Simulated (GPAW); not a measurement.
Consider KClO3 (R3m).

```cif
data_structure
_symmetry_space_group_name_H-M 'P 1'
_symmetry_Int_Tables_number 1
_cell_length_a 4.5296
_cell_length_b 4.5296
_cell_length_c 4.5296
_cell_angle_alpha 80.015
_cell_angle_beta 80.015
_cell_angle_gamma 80.015
_cell_volume 89.15
loop_
_atom_site_label
_atom_site_type_symbol
_atom_site_fract_x
_atom_site_fract_y
_atom_site_fract_z
_atom_site_occupancy
K1 K 0.98146 0.98146 0.98146 1
Cl2 Cl 0.48914 0.48914 0.48914 1
O3 O 0.41275 0.41275 0.82886 1
O4 O 0.41275 0.82886 0.41275 1
O5 O 0.82886 0.41275 0.41275 1
```

Absorber: atom 2, with 3 O at 1.51 Å (pyramidal, site symmetry 3m). Method: GPAW, LDA, full core hole (charged cell), 10-atom cell with 5.8 Å between holes, 5×5×5 k points, dipole transitions, Gaussian full width 0.9 eV up to 4 eV, rising linearly to 3.5 eV at 25 eV.

Question: Predict the near-edge structure at the Cl K edge.

Main maxima up to 24 eV above the zero (height): 0.2 eV (11.63) and 12.2 eV (1.58). A K edge sees empty p states on the absorber. The total-energy difference plus the lowest empty eigenvalue puts the zero at 2832.88 eV. One term is added: -17.80 eV, since the hole is spin-paired here and a spin-polarised one costs that much less in the free atom (computed apart). The photon energy is then 2815.08 eV. The functional and the charged cell's background leave an error in such absolute values: in the free atom LDA prices this hole 9.7 eV below PBE (computed apart), and PBE is itself good to a few eV.

The Cl K spectrum (energy from the lowest empty level; intensity scaled to a mean of 1 over the first 20 eV; polarised curves are means over the symmetry-equivalent atoms):

```
E (eV)  isotropic  ε ⊥ c  ε ∥ c
  -2.0       0.00   0.00   0.00
  -1.0       0.17   0.26   0.01
   0.0      10.76  15.26   1.77
   1.0       3.53   1.47   7.65
   2.0       0.04   0.00   0.10
   3.0       0.05   0.02   0.10
   4.0       0.29   0.30   0.26
   5.0       0.15   0.15   0.14
   6.0       0.27   0.29   0.24
   7.0       0.48   0.57   0.32
   8.0       0.41   0.51   0.21
   9.0       0.29   0.35   0.18
  10.0       0.52   0.63   0.30
  11.0       1.01   1.25   0.55
  12.0       1.56   1.77   1.16
  13.0       1.38   1.43   1.30
  14.0       1.01   1.09   0.85
  15.0       0.71   0.80   0.53
  16.0       0.59   0.69   0.39
  17.0       0.61   0.75   0.35
  18.0       0.66   0.81   0.35
  19.0       0.62   0.72   0.42
  20.0       0.50   0.51   0.49
  21.0       0.41   0.35   0.53
  22.0       0.36   0.28   0.53
  23.0       0.36   0.26   0.55
  24.0       0.37   0.26   0.57
  25.0       0.38   0.28   0.59
  26.0       0.41   0.30   0.62
  27.0       0.44   0.34   0.63
  28.0       0.45   0.36   0.63
  29.0       0.45   0.38   0.61
  30.0       0.45   0.37   0.62
  31.0       0.46   0.36   0.65
  32.0       0.48   0.36   0.72
```

The holes are only 5.8 Å apart, so the shape is probably not converged with cell size; no larger cell was run here. The mesh is coarse (0.26 Å⁻¹ between points), so small maxima may be mesh ripples. Lifetime broadening is put in by hand, and intensities beyond about 20 eV depend on it and on the partial waves; weight that the partial waves miss at high energy is lost. The structure is a computed Materials Project entry and may be a hypothetical form.

Wall times in the study that this comes from, which may hold more runs than are used here (GPAW, LDA, KClO3, cutoff 500 eV), all on 2 MPI ranks of Arm Neoverse N1, shared host:

| run | atoms | k-mesh | spectrum's k-mesh | empty bands | core hole | runs | wall time |
| --- | --- | --- | --- | --- | --- | --- | --- |
| SCF | 5 | 6×6×6 | – | – | – | 1 | 47 s |
| SCF | 10 | 4×4×4 | – | – | – | 4 | 1.8 to 2.6 min each |
| core-level spectrum | 10 | 4×4×4 | 5×5×5 | 109 | FCH | 1 | 13 min |
| core-level spectrum | 10 | 4×4×4 | 5×5×5 | 99 | FCH | 1 | 14 min |
| core-level spectrum | 10 | 4×4×4 | 5×5×5 | 103 | FCH | 1 | 11 min |
| core-level spectrum | 10 | 4×4×4 | 5×5×5 | 112 | FCH | 1 | 16 min |

[Banner, clock and machine lines of the logs are left out without a mark of their own.]

[Logs are printed without paths, hosts, clocks, repeated set-up lines and the standing remarks that a program may print on its own settings, such as how far it seeks lower states.]

[Hosts, paths, dates, database ids (printed as entryN), source tags and the programs' standing remarks are cut or masked in the printed files.]

[Lists of maxima count a maximum above −3 eV only where it reaches 4 % of the highest in the window and stands out from its surroundings by 2 % of it (1.5 % where it reaches 55 %); shoulders and weaker maxima are passed over, and of the rest the first, up to two pre-edge ones and the few strongest are named.]
